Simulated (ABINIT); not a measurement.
**KF (Pm-3m): G0W0 in ABINIT against the plane-wave cutoff**

How does the gap of KF (Pm-3m) converge in the plane-wave cutoff?

Calculated with ABINIT 10.8.3; LDA and many-body steps on it, plane waves.

## (1) Set-up

It takes space group Pm-3m (No. 221, cubic). The conventional cell has a = 3.259 Å, b = 3.259 Å, c = 3.259 Å, α = 90.00°, β = 90.00°, γ = 90.00°. Nearest to K lie 8 F at 2.82 Å. Nearest to F lie 8 K at 2.82 Å. Farther neighbours and most contacts between anions are not listed.

Coordinates:

```cif
data_structure
_symmetry_space_group_name_H-M 'P 1'
_symmetry_Int_Tables_number 1
_cell_length_a 3.2590
_cell_length_b 3.2590
_cell_length_c 3.2590
_cell_angle_alpha 90.000
_cell_angle_beta 90.000
_cell_angle_gamma 90.000
_cell_volume 34.61
loop_
_atom_site_label
_atom_site_type_symbol
_atom_site_fract_x
_atom_site_fract_y
_atom_site_fract_z
_atom_site_occupancy
K1 K 0.00000 0.00000 0.00000 1
F2 F 0.50000 0.50000 0.50000 1
```

The cell and positions are those that the Materials Project relaxed with its own functionals (PBE, PBE+U or r2SCAN), kept fixed. This is not the form that KF usually takes at ambient conditions.

## (2) Empty states on the mesh, 4×4×4 mesh, 94 bands

This step: ABINIT 10.8.3; DFT, LDA, plane waves, norm-conserving pseudopotentials.

The sums over transitions need many empty states on a uniform mesh; this step solves for them.

Input file run.abi:

```
acell 3*1.0 Angstrom
rprim 
  3.258955000000 0.000000000000 0.000000000000
  0.000000000000 3.258955000000 0.000000000000
  0.000000000000 0.000000000000 3.258955000000
ntypat 2
znucl 19 9
natom 2
typat 1 2
xred 
  0.000000000000 0.000000000000 0.000000000000
  0.500000000000 0.500000000000 0.500000000000
pp_dirpath "pseudos"
pseudos "K.upf, F.upf"
ecut 36
ngkpt 4 4 4
nshiftk 1
shiftk 0 0 0
kptopt 1
chksymbreak 0
irdden 1
istwfk *1
nband 94
prtvol 0
optdriver 6
gwr_task "HDIAGO"
paral_kgb 0
occopt 1
indata_prefix "in"
outdata_prefix "out"
tmpdata_prefix "tmp"
```

Run with:

```bash
> OMP_NUM_THREADS=1 mpirun -n 4 abinit run.abi > log
```

Numbers of over 12 decimals in the logs are rounded to 6 here.

Log:

```text
.Version 10.8.3 of ABINIT. v10.8.2 released Aug 2026.

 Symmetries : space group Pm -3 m (#221); Bravais cP (primitive cubic)
[... echo of the input left out ...]
== DATASET  1 ==================================================================
-   mpi_nproc: 4, omp_nthreads: 1 (-1 if OMP is not activated)

--- !DatasetInfo
iteration_state: {dtset: 1, }
dimensions: {natom: 2, nkpt: 10, mband: 94, nsppol: 1, nspinor: 1, nspden: 1, mpw: 2469, }
cutoff_energies: {ecut:  36.0, pawecutdg:  -1.0, }
[...]
Indirect band gap semiconductor
 Fundamental gap:     5.937 (eV)
   VBM:     0.768 (eV) at k: [ 5.0000E-01,  5.0000E-01,  0.0000E+00]
   CBM:     6.705 (eV) at k: [ 0.0000E+00,  0.0000E+00,  0.0000E+00]
 Direct gap:         5.987 (eV) at k: [ 0.0000E+00,  0.0000E+00,  0.0000E+00]

== END DATASET(S) ==============================================================
================================================================================

 -outvars: echo values of variables after computation  --------
           etotal      0.0000000000E+00
            nband          94
             nkpt          10
          spgroup         221
 [... the other variables as echoed above ...]

 Calculation completed.
```

It took 27 s on 4 MPI ranks of Arm Neoverse V2, shared host; peak memory 1.5 GiB.

This step gave:

```yaml
gap: 5.937 eV
k_of_the_valence_top: 0.5, 0.5, 0
k_of_the_conduction_bottom: 0, 0, 0
least_direct_gap: 5.987 eV
k_points_computed: 10
lowest_point_of_the_top_converged_band_above_the_valence_top: 89.5239 eV
```

On this mesh the gap is 5.937 eV.

The density comes from a self-consistent run that is not shown.

## (3) Empty states on the mesh, 4×4×4 mesh, 31 bands

Edit run.abi of step 2 so:

```diff
@@ -14,3 +14,3 @@
 pseudos "K.upf, F.upf"
-ecut 36
+ecut 22
 ngkpt 4 4 4
@@ -20,10 +20,10 @@
 chksymbreak 0
+iscf -2
 irdden 1
 istwfk *1
-nband 94
+nband 31
+nbdbuf 4
+tolwfr 1e-09
+nstep 60
 prtvol 0
-optdriver 6
-gwr_task "HDIAGO"
-paral_kgb 0
-occopt 1
 indata_prefix "in"
```

Log:

```text
.Version 10.8.3 of ABINIT. v10.8.2 released Aug 2026.

 Symmetries : space group Pm -3 m (#221); Bravais cP (primitive cubic)
[... echo of the input left out ...]
== DATASET  1 ==================================================================
-   mpi_nproc: 4, omp_nthreads: 1 (-1 if OMP is not activated)

--- !DatasetInfo
iteration_state: {dtset: 1, }
dimensions: {natom: 2, nkpt: 10, mband: 31, nsppol: 1, nspinor: 1, nspden: 1, mpw: 1189, }
cutoff_energies: {ecut:  22.0, pawecutdg:  -1.0, }
[...]
0.24476    0.32850    0.32850    0.53729    0.53729    0.53729    0.78165    0.78165
   0.78165    0.80875    0.80875    0.97253    0.97253    0.97253    1.15974    1.16585
   1.16585    1.16585    1.23603    1.23603    1.37866    1.48060    1.48060
 prteigrs : prtvol=0 or 1, do not print more k-points.

== END DATASET(S) ==============================================================
================================================================================

 -outvars: echo values of variables after computation  --------
            nband          31
             nkpt          10
          spgroup         221
 [... the other variables as echoed above ...]

 Calculation completed.
```

The job ended after 2.9 s (4 MPI ranks; peak memory 0.07 GiB).

Numbers from this step:

```
gap                                                           : 5.886 eV
k of the valence top                                          : 0.5, 0.5, 0
k of the conduction bottom                                    : 0, 0, 0
least direct gap                                              : 6.022 eV
k points computed                                             : 10
lowest point of the top converged band, above the valence top : 32.86 eV
```

On this mesh the gap is 5.886 eV.

## (4) Empty states on the mesh, 4×4×4 mesh, 31 bands

Edit run.abi of step 3 so:

```diff
@@ -14,3 +14,3 @@
 pseudos "K.upf, F.upf"
-ecut 22
+ecut 29
 ngkpt 4 4 4
```

Log:

```text
.Version 10.8.3 of ABINIT. v10.8.2 released Aug 2026.

 Symmetries : space group Pm -3 m (#221); Bravais cP (primitive cubic)
[... echo of the input left out ...]
== DATASET  1 ==================================================================
-   mpi_nproc: 4, omp_nthreads: 1 (-1 if OMP is not activated)

--- !DatasetInfo
iteration_state: {dtset: 1, }
dimensions: {natom: 2, nkpt: 10, mband: 31, nsppol: 1, nspinor: 1, nspden: 1, mpw: 1763, }
cutoff_energies: {ecut:  29.0, pawecutdg:  -1.0, }
[...]
0.24616    0.32656    0.32656    0.53217    0.53217    0.53217    0.77912    0.77912
   0.77912    0.80546    0.80546    0.97194    0.97194    0.97194    1.16122    1.16289
   1.16289    1.16289    1.22793    1.22793    1.37816    1.47618    1.47618
 prteigrs : prtvol=0 or 1, do not print more k-points.

== END DATASET(S) ==============================================================
================================================================================

 -outvars: echo values of variables after computation  --------
            nband          31
             nkpt          10
          spgroup         221
 [... the other variables as echoed above ...]

 Calculation completed.
```

Elapsed: 3.2 s, on 4 MPI ranks; peak memory 0.24 GiB; 13 s of CPU time.

Numbers from this step:

```
gap                                                           : 5.941 eV
k of the valence top                                          : 0.5, 0.5, 0
k of the conduction bottom                                    : 0, 0, 0
least direct gap                                              : 5.989 eV
k points computed                                             : 10
lowest point of the top converged band, above the valence top : 32.66 eV
```

On this mesh the gap is 5.941 eV.

## (5) Empty states on the mesh, 4×4×4 mesh, 31 bands

Edit run.abi of step 4 so:

```diff
@@ -14,3 +14,3 @@
 pseudos "K.upf, F.upf"
-ecut 29
+ecut 45
 ngkpt 4 4 4
```

Log:

```text
.Version 10.8.3 of ABINIT. v10.8.2 released Aug 2026.

 Symmetries : space group Pm -3 m (#221); Bravais cP (primitive cubic)
[... echo of the input left out ...]
== DATASET  1 ==================================================================
-   mpi_nproc: 4, omp_nthreads: 1 (-1 if OMP is not activated)

--- !DatasetInfo
iteration_state: {dtset: 1, }
dimensions: {natom: 2, nkpt: 10, mband: 31, nsppol: 1, nspinor: 1, nspden: 1, mpw: 3407, }
cutoff_energies: {ecut:  45.0, pawecutdg:  -1.0, }
[...]
0.24641    0.32642    0.32642    0.53177    0.53177    0.53177    0.77857    0.77857
   0.77857    0.80515    0.80515    0.97186    0.97186    0.97186    1.16150    1.16252
   1.16252    1.16252    1.22715    1.22715    1.37807    1.47514    1.47514
 prteigrs : prtvol=0 or 1, do not print more k-points.

== END DATASET(S) ==============================================================
================================================================================

 -outvars: echo values of variables after computation  --------
            nband          31
             nkpt          10
          spgroup         221
 [... the other variables as echoed above ...]

 Calculation completed.
```

The job ended after 5 s (4 MPI ranks; peak memory 0.26 GiB; 19 s of CPU time).

Numbers from this step:

```
gap                                                           : 5.936 eV
k of the valence top                                          : 0.5, 0.5, 0
k of the conduction bottom                                    : 0, 0, 0
least direct gap                                              : 5.986 eV
k points computed                                             : 10
lowest point of the top converged band, above the valence top : 32.62 eV
```

On this mesh the gap is 5.936 eV.

## (6) Screening, 4×4×4 mesh, 27 bands, screening to 106.1 eV

The RPA dielectric matrix is built and inverted for each q.

This step: RPA screening on LDA, plane waves, norm-conserving pseudopotentials.

Edit run.abi of step 5 so:

```diff
@@ -14,3 +14,3 @@
 pseudos "K.upf, F.upf"
-ecut 45
+ecut 22
 ngkpt 4 4 4
@@ -20,10 +20,11 @@
 chksymbreak 0
-iscf -2
-irdden 1
 istwfk *1
-nband 31
-nbdbuf 4
-tolwfr 1e-09
-nstep 60
-prtvol 0
+occopt 1
+irdwfk 1
+optdriver 3
+nband 27
+ecuteps 3.9
+inclvkb 2
+awtr 1
+symchi 1
 indata_prefix "in"
```

Log:

```text
.Version 10.8.3 of ABINIT. v10.8.2 released Aug 2026.

 Symmetries : space group Pm -3 m (#221); Bravais cP (primitive cubic)
[... echo of the input left out ...]
== DATASET  1 ==================================================================
-   mpi_nproc: 4, omp_nthreads: 1 (-1 if OMP is not activated)

--- !DatasetInfo
iteration_state: {dtset: 1, }
dimensions: {natom: 2, nkpt: 10, mband: 27, nsppol: 1, nspinor: 1, nspden: 1, mpw: 1189, }
cutoff_energies: {ecut:  22.0, pawecutdg:  -1.0, }
electrons: {nelect:   1.60000000E+01, charge:   0.00000000E+00, occopt:   1.00000000E+00, tsmear:   1.00000000E-02, }

 SCREENING: Calculation of the susceptibility and dielectric matrices

 Based on a program developped by R.W. Godby, V. Olevano, G. Onida, and L. Reining.
 Incorporated in ABINIT by V. Olevano, G.-M. Rignanese, and M. Torrent.
.Using double precision arithmetic ; gwpc =  8

[... cell and pseudopotentials left out ...]
--------------------------------------------------------------------------------

 ==== K-mesh for the wavefunctions ====
 Number of points in the irreducible wedge :    10
[... list of points left out ...]
 Together with 48 symmetry operations and time-reversal symmetry
 yields    64 points in the full Brillouin Zone.

 ==== Q-mesh for the screening function ====
 Number of points in the irreducible wedge :    10
[... list of points left out ...]
 Together with 48 symmetry operations and time-reversal symmetry
 yields    64 points in the full Brillouin Zone.

 setmesh: FFT mesh size selected  =    18x   18x   18
          total number of points  =         5832

 vcoul_init : cutoff-mode = AUXILIARY_FUNCTION
 q-points for optical limit:   1
     1)      0.000010    0.000020    0.000030

- screening: taking advantage of time-reversal symmetry
- Maximum band index for partially occupied states nbvw = 8
- Remaining bands to be divided among processors   nbcw = 19
- Number of bands treated by each node ~4

 Number of electrons calculated from density =   16.0000; Expected =   16.0000
 average of density, n =  0.068500
 r_s =    1.5161
 omega_plasma =   25.2464 [eV]

 calculating chi0 at frequencies [eV] :
  1    0.000000E+00    0.000000E+00
  2    0.000000E+00    2.524642E+01

--------------------------------------------------------------------------------
  q-point number  1        q = ( 0.000000, 0.000000, 0.000000) [r.l.u.]
--------------------------------------------------------------------------------
[... chi0 elements left out ...]
 For q-point:  0.000010 0.000020 0.000030
  dielectric constant =   2.0940
  dielectric constant without local fields =   2.2883

  Average fulfillment of the sum rule on Im[epsilon] for q-point    1 :     31.44  [%]
[... wings left out ...]
  q-point number  2        q = ( 0.250000, 0.000000, 0.000000) [r.l.u.]
--------------------------------------------------------------------------------
[... chi0 elements left out ...]
  Average fulfillment of the sum rule on Im[epsilon] for q-point    2 :     52.11  [%]

 [... 8 further q-points ...]
```

The job ended after 2.8 s (4 MPI ranks; peak memory 0.08 GiB).

This step gave:

- ε∞ with local fields, on this mesh, along the program's q direction: 2.094
- the same without local fields: 2.288
- plasma frequency: 25.25 eV
- plane waves in the screening matrix: 81

Local fields lower ε∞ by 8 %. On a Γ-centred mesh this coarse the value itself is usually too large, while a short band sum pulls it down.

## (7) 22 Ha

This step: G0W0 on LDA, plane waves, norm-conserving pseudopotentials.

Edit run.abi of step 6 so:

```diff
@@ -23,8 +23,17 @@
 irdwfk 1
-optdriver 3
+optdriver 4
 nband 27
+gwcalctyp 0
+ecutsigx 22
+symsigma 1
+nkptgw 2
+kptgw 
+  0.5000000000 0.5000000000 0.0000000000
+  0.0000000000 0.0000000000 0.0000000000
+bdgw 
+  6 10
+  6 11
 ecuteps 3.9
-inclvkb 2
-awtr 1
-symchi 1
+irdscr 1
+ppmodel 1
 indata_prefix "in"
```

Log:

```text
.Version 10.8.3 of ABINIT. v10.8.2 released Aug 2026.

 Symmetries : space group Pm -3 m (#221); Bravais cP (primitive cubic)
[... echo of the input left out ...]
== DATASET  1 ==================================================================
-   mpi_nproc: 4, omp_nthreads: 1 (-1 if OMP is not activated)

--- !DatasetInfo
iteration_state: {dtset: 1, }
dimensions: {natom: 2, nkpt: 10, mband: 27, nsppol: 1, nspinor: 1, nspden: 1, mpw: 1189, }
cutoff_energies: {ecut:  22.0, pawecutdg:  -1.0, }
electrons: {nelect:   1.60000000E+01, charge:   0.00000000E+00, occopt:   1.00000000E+00, tsmear:   1.00000000E-02, }

 SIGMA: Calculation of the GW corrections

 Based on a program developped by R.W. Godby, V. Olevano, G. Onida, and L. Reining.
 Incorporated in ABINIT by V. Olevano, G.-M. Rignanese, and M. Torrent.
.Using double precision arithmetic ; gwpc =  8

[... cell and pseudopotentials left out ...]
--------------------------------------------------------------------------------

 ==== K-mesh for the wavefunctions ====
 Number of points in the irreducible wedge :    10
[... list of points left out ...]
 Together with 48 symmetry operations and time-reversal symmetry
 yields    64 points in the full Brillouin Zone.

 ==== Q-mesh for screening function ====
 Number of points in the irreducible wedge :    10
[... list of points left out ...]
 Together with 48 symmetry operations and time-reversal symmetry
 yields    64 points in the full Brillouin Zone.

 vcoul_init : cutoff-mode = AUXILIARY_FUNCTION
 q-points for optical limit:   1
     1)      0.000010    0.000020    0.000030
 setmesh: FFT mesh size selected  =    25x   25x   25
          total number of points  =        15625

 Number of electrons calculated from density =   16.0000; Expected =   16.0000
 average of density, n =  0.068500
 r_s =    1.5161
 omega_plasma =   25.2464 [eV]

 === KS Band Gaps ===
  >>>> For spin  1
   Minimum direct gap =   6.0216 [eV], located at k-point      :   0.0000  0.0000  0.0000
   Fundamental gap    =   5.8864 [eV], Top of valence bands at :   0.5000  0.5000  0.0000
                                       Bottom of conduction at :   0.0000  0.0000  0.0000
 SIGMA fundamental parameters:
 PLASMON POLE MODEL  1
 number of plane-waves for SigmaX                 1189
 number of plane-waves for SigmaC and W             81
 number of plane-waves for wavefunctions          1189
 number of bands                                    27
 number of independent spin polarizations            1
 number of spinorial components                      1
 number of k-points in IBZ                          10
 number of q-points in IBZ                          10
 number of symmetry operations                      48
 number of k-points in BZ                           64
 number of q-points in BZ                           64
 number of frequencies for dSigma/dE                 9
 frequency step for dSigma/dE [eV]                0.25
 number of omega for Sigma on real axis              0
 max omega for Sigma on real axis  [eV]           0.00
 zcut for avoiding poles [eV]                     0.10

 EPSILON^-1 parameters (SCR file):
 dimension of the eps^-1 matrix on file             81
 dimension of the eps^-1 matrix used                81
 number of plane-waves for wavefunctions          1189
 number of bands                                    27
 number of q-points in IBZ                          10
 number of frequencies                               2
 number of real frequencies                          1
 number of imag frequencies                          1

 matrix elements of self-energy operator (all in [eV])

 Perturbative Calculation

--- !SelfEnergy_ee
iteration_state: {dtset: 1, }
kpoint     : [   0.500,    0.500,    0.000, ]
spin       : 1
KS_gap     :    8.305
QP_gap     :   13.253
Delta_QP_KS:    4.948
data: !SigmaeeData |
     Band     E0 <VxcDFT>   SigX SigC(E0)      Z dSigC/dE  Sig(E)    E-E0       E
        6   0.159 -20.472 -28.081   4.946   0.810  -0.235 -22.629  -2.157  -1.998
        7   0.159 -20.472 -28.081   4.946   0.810  -0.235 -22.629  -2.157  -1.998
        8   0.774 -21.668 -29.351   5.177   0.808  -0.238 -23.693  -2.026  -1.252
        9   9.079 -11.053  -5.251  -2.523   0.891  -0.123  -8.131   2.922  12.001
       10   9.598 -10.582  -4.582  -2.683   0.890  -0.123  -7.629   2.953  12.551

--- !SelfEnergy_ee
iteration_state: {dtset: 1, }
kpoint     : [   0.000,    0.000,    0.000, ]
spin       : 1
KS_gap     :    6.022
QP_gap     :   10.127
Delta_QP_KS:    4.105
data: !SigmaeeData |
     Band     E0 <VxcDFT>   SigX SigC(E0)      Z dSigC/dE  Sig(E)    E-E0       E
        6   0.639 -21.604 -29.232   5.149   0.808  -0.238 -23.607  -2.003  -1.364
        7   0.639 -21.604 -29.232   5.149   0.808  -0.238 -23.607  -2.003  -1.364
        8   0.639 -21.604 -29.232   5.149   0.808  -0.238 -23.607  -2.003  -1.364
        9   6.660  -9.987  -4.924  -2.705   0.891  -0.122  -7.885   2.102   8.762
       10   8.939 -10.699  -4.714  -2.544   0.892  -0.122  -7.631   3.068  12.007
       11   8.939 -10.699  -4.714  -2.544   0.892  -0.122  -7.631   3.068  12.007

== END DATASET(S) ==============================================================
================================================================================

 -outvars: echo values of variables after computation  --------
           etotal      0.0000000000E+00
            nband          27
             nkpt          10
          spgroup         221
 [... the other variables as echoed above ...]

 Calculation completed.
```

Run time: 2.1 s. Hardware: 4 MPI ranks; peak memory 0.09 GiB.

This step gave:

```
G0W0 gap on the points computed              : 10.01 eV
starting gap on the mesh                     : 5.886 eV
k of the valence top                         : 0.5, 0.5, 0
k of the conduction bottom                   : 0, 0, 0
Z at the valence top                         : 0.808
Z at the conduction bottom                   : 0.891
least direct G0W0 gap on the computed points : 10.13 eV
```

(Part 1 of 2 ends here.)

[Paths, hosts, dates, memory and timing lines, banners, echoed tables and standing remarks are left out of the program output.]

[Logs are printed without paths, hosts, clocks, repeated set-up lines and the standing remarks that a program may print on its own settings, such as how far it seeks lower states.]

[Runs of the session that timed out or met a known fault of the program may be left out.]

[Hosts, paths, dates, database ids (printed as entryN), source tags and the programs' standing remarks are cut or masked in the printed files.]

[G0W0 gaps are taken among the corrected bands and points alone; a level outside them can change the order at an edge.]

[Where the unnamed code stands beside ABINIT at settings called matched, ABINIT's density can come from a denser mesh and the files from another edition; pairs whose starting gaps differed by over 0.03 eV were left out, so agreement reads better than it is.]
